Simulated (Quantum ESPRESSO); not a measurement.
# YCo2Ge2: parallel and opposed starts, part 2 of 2

Does YCo2Ge2 prefer parallel or opposed moments, or none?

Quantum ESPRESSO 7.5; PBE; plane waves with GBRV 1.5 PBE potentials, no spin-orbit coupling.

So far: The starting structure; Run 1 (ferro ++); Start 2: antiferro +−.

## 4. Run 3 (antiferro q=(1/2,1/2,1/2) +−−+)

The cell is doubled to 10 atoms to hold this order. The wavevector q is in fractions of the reciprocal vectors of the crystal's primitive cell, as the cells of these inputs are built from it; moments change sign between cells as cos(2π q·R).

The input, pw.in:

```
&CONTROL
  calculation = 'scf'
  prefix = 'pwscf'
  outdir = './tmp'
  pseudo_dir = './pseudo'
  disk_io = 'nowf'
/
&SYSTEM
  ibrav = 0
  celldm(1) = 8
  nat = 10
  ntyp = 4
  ecutwfc = 40
  ecutrho = 280
  nbnd = 90
  occupations = 'smearing'
  smearing = 'fd'
  degauss = 0.00367493
  nspin = 2
  starting_magnetization(1) = 0
  starting_magnetization(2) = 0.1176
  starting_magnetization(3) = -0.1176
  starting_magnetization(4) = 0
/
&ELECTRONS
  conv_thr = 2d-08
  electron_maxstep = 150
  mixing_beta = 0.3
/
ATOMIC_SPECIES
Y      88.9058 y_pbe_v1.4.uspp.F.UPF
Co1    58.9332 co_pbe_v1.2.uspp.F.UPF
Co2    58.9332 co_pbe_v1.2.uspp.F.UPF
Ge     72.6300 ge_pbe_v1.4.uspp.F.UPF
CELL_PARAMETERS alat
  -0.9377765893455    0.9377765893455    2.3763306017169
   0.0000000000000    0.0000000000000    2.3763306017169
   0.0000000000000    0.9377765893455    0.0000000000000
ATOMIC_POSITIONS crystal
Y       0.0000000000    0.0000000000    0.0000000000
Y       0.5000000000    0.0000000000    0.0000000000
Co1     0.0000000000    0.2500000000    0.5000000000
Co2     0.5000000000    0.2500000000    0.5000000000
Co2     0.5000000000    0.7500000000    0.5000000000
Co1     0.0000000000    0.7500000000    0.5000000000
Ge      0.0000000000    0.6288805400    0.0000000000
Ge      0.5000000000    0.6288805400    0.0000000000
Ge      0.0000000000    0.3711194600    0.0000000000
Ge      0.5000000000    0.3711194600    0.0000000000
K_POINTS automatic
6 12 12 0 0 0
```

Started as:

```sh
OMP_NUM_THREADS=1 mpirun -n 4 pw.x -nk 4 -in pw.in > pw.out
```

The program printed:

```text
     [... lines left out ...]
Program PWSCF v.7.5 starts
     [... lines left out ...]
     number of atoms/cell      =           10
     [... lines left out ...]
     number of electrons       =       146.00
     number of Kohn-Sham states=           90
     kinetic-energy cutoff     =      40.0000  Ry
     charge density cutoff     =     280.0000  Ry
     scf convergence threshold =      2.0E-08
     [... lines left out ...]
     16 Sym. Ops., with inversion, found ( 8 have fractional translation)
     [... lines left out ...]
     number of k points=   100  Fermi-Dirac smearing, width (Ry)=  0.0037
     [... lines left out ...]
     iteration # 18     ecut=    40.00 Ry     beta= 0.30
     [... lines left out ...]
     Magnetic moment per site  (integrated on atomic sphere of radius R)
     atom   1 (R=0.301)  charge=  8.8862  magn= -0.0000
     atom   2 (R=0.301)  charge=  8.8862  magn= -0.0000
     atom   3 (R=0.227)  charge= 15.2996  magn=  0.0005
     atom   4 (R=0.227)  charge= 15.2996  magn=  0.0007
     atom   5 (R=0.227)  charge= 15.2996  magn=  0.0007
     atom   6 (R=0.227)  charge= 15.2996  magn=  0.0005
     atom   7 (R=0.227)  charge= 11.6191  magn= -0.0000
     atom   8 (R=0.227)  charge= 11.6191  magn= -0.0000
     atom   9 (R=0.227)  charge= 11.6191  magn= -0.0000
     atom  10 (R=0.227)  charge= 11.6191  magn= -0.0000
     [... lines left out ...]
     the Fermi energy is    14.4048 ev
!    total energy              =   -2234.62765032 Ry
     estimated scf accuracy    <       0.00000002 Ry
     smearing contrib. (-TS)   =      -0.00397587 Ry
     [... lines left out ...]
     total magnetization       =     0.00 Bohr mag/cell
     absolute magnetization    =     0.00 Bohr mag/cell
     convergence has been achieved in  18 iterations
```

Wall time 20 min (4 MPI ranks of Arm Neoverse V2, shared host); peak memory 2.2 GiB; 79 min of CPU time.

Spin moment in the atom's sphere by atom:

```csv
atom,spin moment in the atom's sphere (μB)
Y1,0.0000
Y2,0.0000
Co3,0.0005
Co4,0.0007
Co5,0.0007
Co6,0.0005
Ge7,0.0000
Ge8,0.0000
Ge9,0.0000
Ge10,0.0000
```

Numbers from this step:

```
smearing term TS       : 0.05409 eV
magnetization          : 0 μB
absolute magnetization : 0 μB
final state            : non-magnetic
```

## 5. Run 4 (no spin polarisation)

The input, pw.in:

```
&CONTROL
  calculation = 'scf'
  prefix = 'pwscf'
  outdir = './tmp'
  pseudo_dir = './pseudo'
  disk_io = 'nowf'
/
&SYSTEM
  ibrav = 0
  celldm(1) = 8
  nat = 5
  ntyp = 3
  ecutwfc = 40
  ecutrho = 280
  nbnd = 47
  occupations = 'smearing'
  smearing = 'fd'
  degauss = 0.00367493
/
&ELECTRONS
  conv_thr = 1d-08
  electron_maxstep = 150
  mixing_beta = 0.3
/
ATOMIC_SPECIES
Y      88.9058 y_pbe_v1.4.uspp.F.UPF
Co     58.9332 co_pbe_v1.2.uspp.F.UPF
Ge     72.6300 ge_pbe_v1.4.uspp.F.UPF
CELL_PARAMETERS alat
  -0.4688882946728    0.4688882946728    1.1881653008585
   0.4688882946728   -0.4688882946728    1.1881653008585
   0.4688882946728    0.4688882946728   -1.1881653008585
ATOMIC_POSITIONS crystal
Y       0.0000000000    0.0000000000    0.0000000000
Co      0.7500000000    0.2500000000    0.5000000000
Co      0.2500000000    0.7500000000    0.5000000000
Ge      0.6288805400    0.6288805400    0.0000000000
Ge      0.3711194600    0.3711194600    0.0000000000
K_POINTS automatic
12 12 12 0 0 0
```

The program printed:

```text
     [... lines left out ...]
Program PWSCF v.7.5 starts
     [... lines left out ...]
     number of atoms/cell      =            5
     [... lines left out ...]
     number of electrons       =        73.00
     number of Kohn-Sham states=           47
     kinetic-energy cutoff     =      40.0000  Ry
     charge density cutoff     =     280.0000  Ry
     scf convergence threshold =      1.0E-08
     [... lines left out ...]
     16 Sym. Ops., with inversion, found
     [... lines left out ...]
     number of k points=   163  Fermi-Dirac smearing, width (Ry)=  0.0037
     [... lines left out ...]
     iteration # 12     ecut=    40.00 Ry     beta= 0.30
     [... lines left out ...]
     the Fermi energy is    14.4048 ev
!    total energy              =   -1117.31383787 Ry
     estimated scf accuracy    <          8.4E-09 Ry
     smearing contrib. (-TS)   =      -0.00198798 Ry
     [... lines left out ...]
     convergence has been achieved in  12 iterations
```

The job ended after 2.3 min (4 MPI ranks; peak memory 0.68 GiB).

Read from the output:

| Item | Value |
| --- | --- |
| smearing term TS | 0.02705 eV |
| final state | non-magnetic (no spin polarisation) |

## 6. Ranking

An order is kept where moments of 0.15 μB or more survive with the typed signs; meshes match where a doubled cell samples the same k points as the first cell.

Orders:

```csv
start,final state,typed order kept,energy over the lowest (meV a seeded atom),largest site moment (μB),net moment (μB a cell of the first run),mesh matched,CPU time (s)
ferro ++,non-magnetic,no,0.08404,0,0,yes,2119
antiferro +-,non-magnetic,no,0.08401,0,0,yes,1702
"antiferro q=(1/2,1/2,1/2) +--+",non-magnetic,no,0.08642,6.72e-4,0.001014,yes,4740
no spin polarisation,non-magnetic,-,0,0,0,yes,539.7
```

## 7. Results

```
lowest state found  : non-magnetic (from ferro ++, antiferro +-, antiferro q=(1/2,1/2,1/2) +--+ and no spin polarisation)
largest site moment : 0 μB
```

What this shows: The lowest state carries no moment, and no start kept one. Only these 4 starts were compared; other wavevectors, canted and longer-period orders were not.

[Logs and program files are shortened in this print: banners, set-up blocks, solver, clock and traceback lines can be left out without a mark of their own.]

[Logs are printed without paths, hosts, clocks, repeated set-up lines and the standing remarks that a program may print on its own settings, such as how far it seeks lower states.]

[Hosts, paths, dates, database ids (printed as entryN), source tags and the programs' standing remarks are cut or masked in the printed files.]

[Where a cell is said to come from a database of computed structures, the database is the Materials Project.]
